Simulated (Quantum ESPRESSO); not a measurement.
The O K edge of atom 2 in MgO (Periclase, Fm-3m), with 6 Mg at 2.11 Å (octahedral, site symmetry m-3m), was computed in 2 ways: full core hole (charged cell) and no core hole. Program and functional: Quantum ESPRESSO XSpectra, PBE, Lorentzian half width 0.3 eV up to 4 eV, rising linearly to 2.5 eV at 25 eV; cells of 2 and 16 atoms (the run without a hole in the smaller).

Each run is counted from its own lowest empty level or Fermi level and scaled to a mean of 1 over its first 20 eV. (XSpectra's own axis starts at xe0, in the gap; it has been shifted.)

```tsv
E (eV)	run 1	run 2
-2.00	0.03	0.03
-1.25	0.04	0.03
-0.50	0.06	0.04
0.25	0.09	0.06
1.00	0.18	0.13
1.75	0.41	0.25
2.50	0.71	0.39
3.25	1.36	0.72
4.00	2.01	0.96
4.75	2.30	1.26
5.50	2.23	1.52
6.25	2.28	1.89
7.00	2.38	2.63
7.75	1.55	2.58
8.50	0.94	1.79
9.25	0.70	1.18
10.00	0.60	0.89
10.75	0.60	0.81
11.50	0.69	0.88
12.25	0.82	1.00
13.00	0.88	1.05
13.75	0.85	1.01
14.50	0.77	0.93
15.25	0.68	0.83
16.00	0.62	0.76
16.75	0.59	0.72
17.50	0.59	0.68
18.25	0.59	0.64
19.00	0.60	0.61
19.75	0.63	0.60
20.50	0.68	0.63
21.25	0.75	0.69
22.00	0.82	0.77
22.75	0.87	0.86
23.50	0.89	0.93
24.25	0.86	0.95
25.00	0.79	0.91
25.75	0.70	0.83
26.50	0.62	0.74
27.25	0.56	0.67
28.00	0.52	0.62
28.75	0.50	0.59
29.50	0.49	0.57
30.25	0.49	0.55
31.00	0.49	0.55
31.75	0.51	0.55
```

The database entry behind the starting cell differs from later determinations by our own check (about 0.1 % long), so it need not match the best structure at ambient conditions.

Which run is which?

Run 1: full core hole (charged cell) (area from −2 to 6 eV 7.4, main maxima 4.9 eV (2.30), 6.8 eV (2.45), 13.1 eV (0.88) and 23.5 eV (0.89)). Run 2: no core hole (area from −2 to 6 eV 4.2, main maxima 7.4 eV (2.77) and 13.0 eV (1.05)). With each curve scaled to its own mean, the area from −2 to 6 eV with the hole is 7.4 against 4.2, and the centre of weight from −1 to 20 eV moves by -1.0 eV: the hole pulls the absorber's empty states down.

Wall times in the study that this comes from, which may hold more runs than are used here (PBE, MgO, cutoff 58 Ry), on shared hosts:

| program | run | atoms | k-mesh | core hole | hardware | wall time |
| --- | --- | --- | --- | --- | --- | --- |
| Quantum ESPRESSO's pw.x | SCF | 2 | 11×11×11 | – | 8 MPI ranks of AMD EPYC 7571 | 7 s |
| Quantum ESPRESSO's xspectra.x | a stored spectrum broadened anew | 2 | 9×9×9 | – | 1 thread of AMD EPYC 7571 | 11 s |
| Quantum ESPRESSO's pw.x | SCF | 16 | 4×4×4 | FCH | 8 MPI ranks of AMD EPYC 7571 | 67 s |
| Quantum ESPRESSO's xspectra.x | a stored spectrum broadened anew | 16 | 5×5×5 | FCH | 1 thread of AMD EPYC 7571 | 4.2 s |

Each time is that of one step. Some steps read the files of earlier runs, which need not all be listed here.

[Banner, clock and machine lines of the logs are left out without a mark of their own.]

[Logs are printed without paths, hosts, clocks, repeated set-up lines and the standing remarks that a program may print on its own settings, such as how far it seeks lower states.]

[Hosts, paths, dates, database ids (printed as entryN), source tags and the programs' standing remarks are cut or masked in the printed files.]

[Lists of maxima count a maximum above −3 eV only where it reaches 4 % of the highest in the window and stands out from its surroundings by 2 % of it (1.5 % where it reaches 55 %); shoulders and weaker maxima are passed over, and of the rest the first, up to two pre-edge ones and the few strongest are named.]

[This study's Quantum ESPRESSO runs used version 7.5.]
